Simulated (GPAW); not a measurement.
# TiO2 (Rutile): convergence and level of theory in optics

Aim: to see which settings the spectrum of TiO2 (Rutile) depends on, and what each costs.

Method: DFT, PBE, plane-wave PAW (GPAW data sets), scalar-relativistic, RPA, optical limit, in GPAW 26.7.0.

### Step 1. Set-up

The structure is tetragonal, space group P4_2/mnm (No. 136). The conventional cell has a = 4.592 Å, b = 4.592 Å, c = 2.957 Å, α = 90.00°, β = 90.00°, γ = 90.00°. Nearest to Ti lie 6 O at 1.95 to 1.98 Å. Nearest to O lie 3 Ti at 1.95 to 1.98 Å. Farther neighbours and most contacts between anions are not listed.

Coordinates:

```cif
data_structure
_symmetry_space_group_name_H-M 'P4_2/mnm'
_symmetry_Int_Tables_number 136
_cell_length_a 4.5922
_cell_length_b 4.5922
_cell_length_c 2.9574
_cell_angle_alpha 90.000
_cell_angle_beta 90.000
_cell_angle_gamma 90.000
_cell_volume 62.37
loop_
_atom_site_label
_atom_site_type_symbol
_atom_site_symmetry_multiplicity
_atom_site_Wyckoff_symbol
_atom_site_fract_x
_atom_site_fract_y
_atom_site_fract_z
_atom_site_occupancy
Ti1 Ti 2 a 0.50000 0.50000 0.50000 1
O1 O 4 f 0.80496 0.19504 0.50000 1
```

### Step 2. Bands for the response

The response needs many more empty bands than the density does.

This step: DFT, PBE, plane-wave PAW (GPAW data sets), scalar-relativistic, bands at fixed density (GPAW 26.7.0).

nscf.py reads:

```python
from ase.dft.bandgap import bandgap
from gpaw import GPAW, FermiDirac

calc = GPAW('gs.gpw').fixed_density(kpts={'size': (7, 7, 11), 'gamma': True}, nbands=65, convergence={'bands': 59},
                                    occupations=FermiDirac(0.001), txt='nscf.txt')
print('gap (eV)', bandgap(calc, output=None)[0])
print('direct gap (eV)', bandgap(calc, direct=True, output=None)[0])
print('top band over the Fermi level (eV)', min(calc.get_eigenvalues(kpt=k)[58] for k in range(len(calc.get_ibz_k_points()))) - calc.get_fermi_level())
calc.write('full.gpw', mode='all')
```

Launch:

```
> OMP_NUM_THREADS=1 python nscf.py
```

Numbers of over 12 decimals in the logs are rounded to 6 here.

What it wrote:

```text
Diagonalizing LCAO Hamiltonian
Converting LCAO to pw mode
convergence criteria:
- Maximum integral of absolute [eigenst]ate change: 4e-08 eV^2 / valence electron
maximum number of iterations: 150

SCF iterations
|iter     |      energy | eigst |  dens |
|iter:   1||             | +2.93 |       |
|iter:   2||             | +1.72 |       |
|iter:   3||             | +0.40 |       |
[...]
|iter:  10||             | -6.13 |       |
|iter:  11||             | -6.91 |       |
|iter:  12||             | -7.50c|       |
SCF steps: 12
  __  _  _
 | _ |_)|_||  |
 |__||  | ||/\| - 26.7.0

Versions:
  Python: 3.12.14
  ASE:    3.29.0
  Numpy:  2.5.5
  Scipy:  1.18.1
  Libxc:  7.0.0

Input parameters:
  mode=PW(ecut=550.0),
  convergence={'bands': 59},
  gpts=array([25, 25, 16]),
  kpts=MonkhorstPack(size=(7, 7, 11), gamma=True),
  maxiter=150,
  nbands=65,
  occupations=Occupations(name='fermi-dirac', width=0.001, fixmagmom=False),
  parallel={},
  xc=XC(name='PBE')

--- standard output ---
gap (eV) 1.906112
direct gap (eV) 1.906112
top band over the Fermi level (eV) 29.836009
```

Run time: 2.8 min. Hardware: 1 thread of Arm Neoverse V2, shared host; peak memory 0.4 GiB.

Read-outs, printed or worked out from the files:

```
gap on the k-mesh      : 1.906 eV
direct gap on the mesh : 1.906 eV
```

### Step 3. Dielectric function, RPA

Local fields let the induced charge screen the field inside the cell, which as a rule lowers ε, most along directions where the density is uneven.

This step: DFT, PBE, plane-wave PAW (GPAW data sets), scalar-relativistic, RPA, optical limit (GPAW 26.7.0).

df.py reads:

```python
from gpaw.response.df import DielectricFunction

df = DielectricFunction('full.gpw', frequencies={'type': 'nonlinear', 'domega0': 0.03, 'omega2': 8},
                        ecut=70,
                        eta=0.12,
                        nbands=59,
                        txt='df.txt')
for direction in ['x', 'z']:
    df.get_dielectric_function(xc='RPA', direction=direction, filename=f'df_{direction}.csv')
```

Launch:

```
> OMP_NUM_THREADS=1 python df.py
```

What it wrote:

```text
Using integrator: PointIntegrator
NonLinearFrequencyDescriptor(from 0.000 to 90.926 eV, 532 points)
Nonperiodic BCs:  [False False False]
Using integrator: PointIntegrator
NonLinearFrequencyDescriptor(from 0.000 to 90.926 eV, 532 points)
Nonperiodic BCs:  [False False False]

Calculating chi0 body with:
    Ground state adapter containing:
    Number of spins: 1
    Number of kpoints: 539
    Number of irreducible kpoints: 96
    Number of completely occupied states: 24
    Number of partially occupied states: 24

    Linear response parametrization:
    q_c: [0.0, 0.0, 0.0]
[...]
Calculating chi0 optical extensions with:
    Ground state adapter containing:
    Number of spins: 1
    Number of kpoints: 539
    Number of irreducible kpoints: 96
    Number of completely occupied states: 24
    Number of partially occupied states: 24

    Linear response parametrization:
    Number of frequency points: 532
    Planewave cutoff: 70.0
    Number of bands: 59
    Number of planewaves: 73
    Broadening (eta): 0.12
Integrating chi0 head and wings.

Symmetries of q_c:
    Direct symmetries (Uq -> q): 8
    Indirect symmetries (TUq -> q): 0
In total 8 allowed symmetries.

96 groups of equivalent kpoints. 82.189239% reduction.

Integral kind: spectral function wings
```

It took 29 s on 1 thread; peak memory 0.38 GiB.

Read-outs, printed or worked out from the files:

```
electronic dielectric constant ε∞, mean over x, y and z (by symmetry where fewer were run) : 6.909
main peak of Im epsilon, first axis                                                        : 4.481 eV
```

Values under the direct gap are tails of Lorentzian lines. Im ε against photon energy; read off at these points:

| photon energy (eV) | E ∥ x | E ∥ z |
| --- | --- | --- |
| 0.000 | 0 | 0 |
| 0.250 | 0.0163 | 0.0206 |
| 0.500 | 0.0335 | 0.0424 |
| 0.750 | 0.0529 | 0.0671 |
| 1.000 | 0.0761 | 0.0966 |
| 1.250 | 0.106 | 0.134 |
| 1.500 | 0.146 | 0.186 |
| 1.750 | 0.208 | 0.265 |
| 2.000 | 0.322 | 0.403 |
| 2.250 | 0.554 | 0.718 |
| 2.500 | 1.20 | 1.86 |
| 2.750 | 3.24 | 4.84 |
| 3.000 | 7.23 | 8.13 |
| 3.250 | 6.78 | 8.41 |
| 3.500 | 7.53 | 10.0 |
| 3.750 | 7.63 | 10.4 |
| 3.807 | 7.74 | 10.4 |
| 4.000 | 6.97 | 9.79 |
| 4.250 | 6.80 | 8.29 |
| 4.500 | 7.92 | 7.29 |
| 4.750 | 6.38 | 5.75 |
| 5.000 | 5.28 | 4.87 |
| 5.250 | 4.21 | 3.69 |
| 5.500 | 3.71 | 3.58 |
| 5.750 | 3.22 | 4.70 |
| 6.000 | 3.28 | 4.81 |
| 6.250 | 3.40 | 4.86 |
| 6.500 | 3.68 | 4.94 |
| 6.750 | 4.44 | 5.52 |
| 7.000 | 5.00 | 6.50 |
| 7.250 | 5.01 | 9.81 |
| 7.438 | 5.83 | 12.0 |
| 7.500 | 6.13 | 11.9 |
| 7.554 | 6.27 | 11.4 |
| 7.750 | 5.51 | 9.40 |
| 8.000 | 4.94 | 7.00 |
| 8.250 | 4.43 | 6.84 |
| 8.500 | 3.58 | 5.41 |
| 8.750 | 2.74 | 4.17 |
| 9.000 | 1.92 | 3.65 |
| 9.250 | 1.89 | 3.37 |
| 9.500 | 1.81 | 2.78 |
| 9.750 | 1.73 | 1.95 |
| 10.000 | 1.77 | 1.59 |
| 10.250 | 1.51 | 1.41 |
| 10.500 | 1.38 | 1.08 |
| 10.750 | 1.19 | 0.937 |
| 11.000 | 1.30 | 0.854 |
| 11.250 | 1.13 | 0.749 |
| 11.500 | 1.19 | 0.607 |
| 11.750 | 1.28 | 0.594 |
| 12.000 | 1.07 | 0.467 |
| 12.250 | 1.17 | 0.513 |
| 12.500 | 1.03 | 0.697 |
| 12.750 | 1.33 | 0.840 |
| 13.000 | 1.55 | 0.906 |
| 13.250 | 1.88 | 0.660 |
| 13.500 | 1.34 | 0.694 |
| 13.750 | 1.07 | 0.758 |

The most distinct maxima of the Im ε (E ∥ x) lie at 2.98, 3.81, 4.47 and 7.55 eV, the highest at 4.47 eV. 

### Step 4. Scissors of 2 eV

The gap is opened by hand; the transitions move up and the static response falls.

df.py, as its differences from that of step 3:

```diff
@@ -6,2 +6,3 @@
                         nbands=59,
+                        eshift=2,
                         txt='df.txt')
```

Launch:

```
> OMP_NUM_THREADS=1 python df.py
```

What it wrote:

```text
Using integrator: PointIntegrator
NonLinearFrequencyDescriptor(from 0.000 to 90.926 eV, 532 points)
Nonperiodic BCs:  [False False False]
Using integrator: PointIntegrator
NonLinearFrequencyDescriptor(from 0.000 to 90.926 eV, 532 points)
Nonperiodic BCs:  [False False False]

Calculating chi0 body with:
    Ground state adapter containing:
    Number of spins: 1
    Number of kpoints: 539
    Number of irreducible kpoints: 96
    Number of completely occupied states: 24
    Number of partially occupied states: 24

    Linear response parametrization:
    q_c: [0.0, 0.0, 0.0]
[...]
Calculating chi0 optical extensions with:
    Ground state adapter containing:
    Number of spins: 1
    Number of kpoints: 539
    Number of irreducible kpoints: 96
    Number of completely occupied states: 24
    Number of partially occupied states: 24

    Linear response parametrization:
    Number of frequency points: 532
    Planewave cutoff: 70.0
    Number of bands: 59
    Number of planewaves: 73
    Broadening (eta): 0.12
Integrating chi0 head and wings.

Symmetries of q_c:
    Direct symmetries (Uq -> q): 8
    Indirect symmetries (TUq -> q): 0
In total 8 allowed symmetries.

96 groups of equivalent kpoints. 82.189239% reduction.

Integral kind: spectral function wings
```

Wall time 29 s (1 thread); peak memory 0.38 GiB.

Numbers from this step:

| Item | Value |
| --- | --- |
| electronic dielectric constant ε∞, mean over x, y and z (by symmetry where fewer were run) | 5.298 |
| main peak of Im epsilon, first axis | 6.483 eV |

The runs together, line E ∥ x. Im ε, E ∥ x against photon energy; read off at these points:

| photon energy (eV) | base run | scissors of 2 eV |
| --- | --- | --- |
| 0.00 | 0 | 0 |
| 0.50 | 0.0335 | 0.00948 |
| 1.00 | 0.0761 | 0.0198 |
| 1.50 | 0.146 | 0.0320 |
| 2.00 | 0.322 | 0.0476 |
| 2.50 | 1.20 | 0.0697 |
| 3.00 | 7.23 | 0.105 |
| 3.50 | 7.53 | 0.169 |
| 3.81 | 7.74 | 0.249 |
| 4.00 | 6.97 | 0.342 |
| 4.50 | 7.92 | 1.23 |
| 5.00 | 5.28 | 7.21 |
| 5.50 | 3.71 | 7.57 |
| 6.00 | 3.28 | 7.02 |
| 6.50 | 3.68 | 7.97 |
| 7.00 | 5.00 | 5.31 |
| 7.50 | 6.13 | 3.73 |
| 8.00 | 4.94 | 3.30 |
| 8.50 | 3.58 | 3.71 |
| 9.00 | 1.92 | 5.00 |
| 9.50 | 1.81 | 6.12 |
| 10.00 | 1.77 | 4.94 |
| 10.50 | 1.38 | 3.60 |
| 11.00 | 1.30 | 1.93 |
| 11.50 | 1.19 | 1.82 |
| 12.00 | 1.07 | 1.79 |
| 12.50 | 1.03 | 1.39 |
| 13.00 | 1.55 | 1.33 |
| 13.25 | 1.88 | 1.15 |
| 13.50 | 1.34 | 1.21 |

ε∞ goes from 6.91 to 5.30 and the main peak goes from 4.48 to 6.48 eV, at about the same cost with the bands' step included (this step alone took 29 s, against 29 s).

The most distinct maxima of the Im ε, E ∥ x (base run) lie at 2.98, 3.81, 4.47 and 7.55 eV, the highest at 4.47 eV. 

### Step 5. Scissors of 3 eV

df.py, as its differences from that of step 4:

```diff
@@ -6,3 +6,3 @@
                         nbands=59,
-                        eshift=2,
+                        eshift=3,
                         txt='df.txt')
```

Launch:

```
> OMP_NUM_THREADS=1 python df.py
```

What it wrote:

```text
Using integrator: PointIntegrator
NonLinearFrequencyDescriptor(from 0.000 to 90.926 eV, 532 points)
Nonperiodic BCs:  [False False False]
Using integrator: PointIntegrator
NonLinearFrequencyDescriptor(from 0.000 to 90.926 eV, 532 points)
Nonperiodic BCs:  [False False False]

Calculating chi0 body with:
    Ground state adapter containing:
    Number of spins: 1
    Number of kpoints: 539
    Number of irreducible kpoints: 96
    Number of completely occupied states: 24
    Number of partially occupied states: 24

    Linear response parametrization:
    q_c: [0.0, 0.0, 0.0]
[...]
Calculating chi0 optical extensions with:
    Ground state adapter containing:
    Number of spins: 1
    Number of kpoints: 539
    Number of irreducible kpoints: 96
    Number of completely occupied states: 24
    Number of partially occupied states: 24

    Linear response parametrization:
    Number of frequency points: 532
    Planewave cutoff: 70.0
    Number of bands: 59
    Number of planewaves: 73
    Broadening (eta): 0.12
Integrating chi0 head and wings.

Symmetries of q_c:
    Direct symmetries (Uq -> q): 8
    Indirect symmetries (TUq -> q): 0
In total 8 allowed symmetries.

96 groups of equivalent kpoints. 82.189239% reduction.

Integral kind: spectral function wings
```

Run time: 29 s. Hardware: 1 thread; peak memory 0.38 GiB.

Numbers from this step:

- electronic dielectric constant ε∞, mean over x, y and z (by symmetry where fewer were run): 4.813
- main peak of Im epsilon, first axis: 7.483 eV

The runs together, line E ∥ x. Im ε, E ∥ x against photon energy; read off at these points:

| photon energy (eV) | base run | scissors of 3 eV |
| --- | --- | --- |
| 0.000 | 0 | 0 |
| 0.250 | 0.0163 | 0.00300 |
| 0.500 | 0.0335 | 0.00605 |
| 0.750 | 0.0529 | 0.00919 |
| 1.000 | 0.0761 | 0.0125 |
| 1.250 | 0.106 | 0.0159 |
| 1.500 | 0.146 | 0.0197 |
| 1.750 | 0.208 | 0.0237 |
| 2.000 | 0.322 | 0.0282 |
| 2.250 | 0.554 | 0.0333 |
| 2.500 | 1.20 | 0.0391 |
| 2.750 | 3.24 | 0.0458 |
| 3.000 | 7.23 | 0.0537 |
| 3.250 | 6.78 | 0.0632 |
| 3.500 | 7.53 | 0.0749 |
| 3.750 | 7.63 | 0.0898 |
| 3.807 | 7.74 | 0.0937 |
| 4.000 | 6.97 | 0.109 |
| 4.250 | 6.80 | 0.135 |
| 4.500 | 7.92 | 0.173 |
| 4.750 | 6.38 | 0.233 |
| 5.000 | 5.28 | 0.346 |
| 5.250 | 4.21 | 0.579 |
| 5.500 | 3.71 | 1.23 |
| 5.750 | 3.22 | 3.27 |
| 6.000 | 3.28 | 7.19 |
| 6.250 | 3.40 | 6.82 |
| 6.500 | 3.68 | 7.58 |
| 6.750 | 4.44 | 7.68 |
| 7.000 | 5.00 | 7.03 |
| 7.250 | 5.01 | 6.88 |
| 7.500 | 6.13 | 7.98 |
| 7.554 | 6.27 | 7.75 |
| 7.750 | 5.51 | 6.41 |
| 8.000 | 4.94 | 5.32 |
| 8.250 | 4.43 | 4.26 |
| 8.500 | 3.58 | 3.73 |
| 8.750 | 2.74 | 3.25 |
| 9.000 | 1.92 | 3.30 |
| 9.250 | 1.89 | 3.42 |
| 9.500 | 1.81 | 3.71 |
| 9.750 | 1.73 | 4.44 |
| 10.000 | 1.77 | 5.00 |
| 10.250 | 1.51 | 5.01 |
| 10.500 | 1.38 | 6.11 |
| 10.591 | 1.31 | 6.26 |
| 10.750 | 1.19 | 5.52 |
| 11.000 | 1.30 | 4.94 |
| 11.250 | 1.13 | 4.43 |
| 11.500 | 1.19 | 3.59 |
| 11.750 | 1.28 | 2.75 |
| 12.000 | 1.07 | 1.94 |
| 12.250 | 1.17 | 1.90 |
| 12.500 | 1.03 | 1.82 |
| 12.750 | 1.33 | 1.75 |
| 13.000 | 1.55 | 1.81 |
| 13.250 | 1.88 | 1.52 |
| 13.500 | 1.34 | 1.39 |
| 13.750 | 1.07 | 1.22 |

ε∞ goes from 6.91 to 4.81 and the main peak goes from 4.48 to 7.48 eV, at about the same cost with the bands' step included (this step alone took 29 s, against 29 s).

The most distinct maxima of the Im ε, E ∥ x (base run) lie at 2.98, 3.81, 4.47 and 7.55 eV, the highest at 4.47 eV. 

### Step 6. ALDA kernel

ALDA on top of RPA lets exchange and correlation respond too.

This step: DFT, PBE, plane-wave PAW (GPAW data sets), scalar-relativistic, linear-response TDDFT with the ALDA kernel, optical limit (GPAW 26.7.0).

df.py reads:

```python
from gpaw.response.df import DielectricFunction

df = DielectricFunction('full.gpw', frequencies={'type': 'nonlinear', 'domega0': 0.03, 'omega2': 8},
                        ecut=70,
                        eta=0.12,
                        nbands=59,
                        txt='df.txt')
for direction in ['x', 'z']:
    df.get_dielectric_function(xc='ALDA', direction=direction, filename=f'df_{direction}.csv')
```

Launch:

```
> OMP_NUM_THREADS=1 python df.py
```

What it wrote:

```text
Using integrator: PointIntegrator
NonLinearFrequencyDescriptor(from 0.000 to 90.926 eV, 532 points)
Nonperiodic BCs:  [False False False]
Using integrator: PointIntegrator
NonLinearFrequencyDescriptor(from 0.000 to 90.926 eV, 532 points)
Nonperiodic BCs:  [False False False]

Calculating chi0 body with:
    Ground state adapter containing:
    Number of spins: 1
    Number of kpoints: 539
    Number of irreducible kpoints: 96
    Number of completely occupied states: 24
    Number of partially occupied states: 24

    Linear response parametrization:
    q_c: [0.0, 0.0, 0.0]
[...]
Calculating chi0 optical extensions with:
    Ground state adapter containing:
    Number of spins: 1
    Number of kpoints: 539
    Number of irreducible kpoints: 96
    Number of completely occupied states: 24
    Number of partially occupied states: 24

    Linear response parametrization:
    Number of frequency points: 532
    Planewave cutoff: 70.0
    Number of bands: 59
    Number of planewaves: 73
    Broadening (eta): 0.12
Integrating chi0 head and wings.

Symmetries of q_c:
    Direct symmetries (Uq -> q): 8
    Indirect symmetries (TUq -> q): 0
In total 8 allowed symmetries.

96 groups of equivalent kpoints. 82.189239% reduction.

Integral kind: spectral function wings
```

Run time: 37 s. Hardware: 1 thread; peak memory 0.82 GiB.

Numbers from this step:

* electronic dielectric constant ε∞, mean over x, y and z (by symmetry where fewer were run): 6.985
* main peak of Im epsilon, first axis: 4.478 eV

The runs together, line E ∥ x. The Im ε, E ∥ x by photon energy; read off at these points:

| photon energy (eV) | base run | ALDA kernel |
| --- | --- | --- |
| 0.00 | 0 | 0 |
| 0.50 | 0.0335 | 0.0340 |
| 1.00 | 0.0761 | 0.0773 |
| 1.50 | 0.146 | 0.149 |
| 2.00 | 0.322 | 0.329 |
| 2.50 | 1.20 | 1.23 |
| 3.00 | 7.23 | 7.40 |
| 3.50 | 7.53 | 7.68 |
| 3.81 | 7.74 | 7.84 |
| 4.00 | 6.97 | 7.03 |
| 4.50 | 7.92 | 7.96 |
| 5.00 | 5.28 | 5.27 |
| 5.50 | 3.71 | 3.70 |
| 6.00 | 3.28 | 3.26 |
| 6.50 | 3.68 | 3.67 |
| 7.00 | 5.00 | 5.03 |
| 7.50 | 6.13 | 6.17 |
| 8.00 | 4.94 | 4.95 |
| 8.50 | 3.58 | 3.60 |
| 9.00 | 1.92 | 1.95 |
| 9.50 | 1.81 | 1.83 |
| 10.00 | 1.77 | 1.74 |
| 10.50 | 1.38 | 1.37 |
| 11.00 | 1.30 | 1.31 |
| 11.50 | 1.19 | 1.20 |
| 12.00 | 1.07 | 1.08 |
| 12.50 | 1.03 | 1.08 |
| 13.00 | 1.55 | 1.62 |
| 13.25 | 1.88 | 1.91 |
| 13.50 | 1.34 | 1.28 |

ε∞ goes from 6.91 to 6.99 and the main peak stays at 4.48 eV, at about the same cost with the bands' step included (this step alone took 37 s, against 29 s).

The most distinct maxima of the Im ε, E ∥ x (base run) lie at 2.98, 3.81, 4.47 and 7.55 eV, the highest at 4.47 eV. 

### Step 7. ALDA kernel with scissors of 0.5 eV

The adiabatic LDA kernel adds short-range exchange and correlation to the response; in crystals it binds no excitons.

df.py, as its differences from that of step 6:

```diff
@@ -6,2 +6,3 @@
                         nbands=59,
+                        eshift=0.5,
                         txt='df.txt')
```

Launch:

```
> OMP_NUM_THREADS=1 python df.py
```

What it wrote:

```text
Using integrator: PointIntegrator
NonLinearFrequencyDescriptor(from 0.000 to 90.926 eV, 532 points)
Nonperiodic BCs:  [False False False]
Using integrator: PointIntegrator
NonLinearFrequencyDescriptor(from 0.000 to 90.926 eV, 532 points)
Nonperiodic BCs:  [False False False]

Calculating chi0 body with:
    Ground state adapter containing:
    Number of spins: 1
    Number of kpoints: 539
    Number of irreducible kpoints: 96
    Number of completely occupied states: 24
    Number of partially occupied states: 24

    Linear response parametrization:
    q_c: [0.0, 0.0, 0.0]
[...]
Calculating chi0 optical extensions with:
    Ground state adapter containing:
    Number of spins: 1
    Number of kpoints: 539
    Number of irreducible kpoints: 96
    Number of completely occupied states: 24
    Number of partially occupied states: 24

    Linear response parametrization:
    Number of frequency points: 532
    Planewave cutoff: 70.0
    Number of bands: 59
    Number of planewaves: 73
    Broadening (eta): 0.12
Integrating chi0 head and wings.

Symmetries of q_c:
    Direct symmetries (Uq -> q): 8
    Indirect symmetries (TUq -> q): 0
In total 8 allowed symmetries.

96 groups of equivalent kpoints. 82.189239% reduction.

Integral kind: spectral function wings
```

The job ended after 36 s (1 thread; peak memory 0.82 GiB).

This step gave:

```
electronic dielectric constant ε∞, mean over x, y and z (by symmetry where fewer were run) : 6.449
main peak of Im epsilon, first axis                                                        : 4.979 eV
```

(Continued in part 2 of 2.)

[Machine, clock and banner lines and Python warnings are left out of the logs.]

[Logs are printed without paths, hosts, clocks, repeated set-up lines and the standing remarks that a program may print on its own settings, such as how far it seeks lower states.]

[Hosts, paths, dates, database ids (printed as entryN), source tags and the programs' standing remarks are cut or masked in the printed files.]
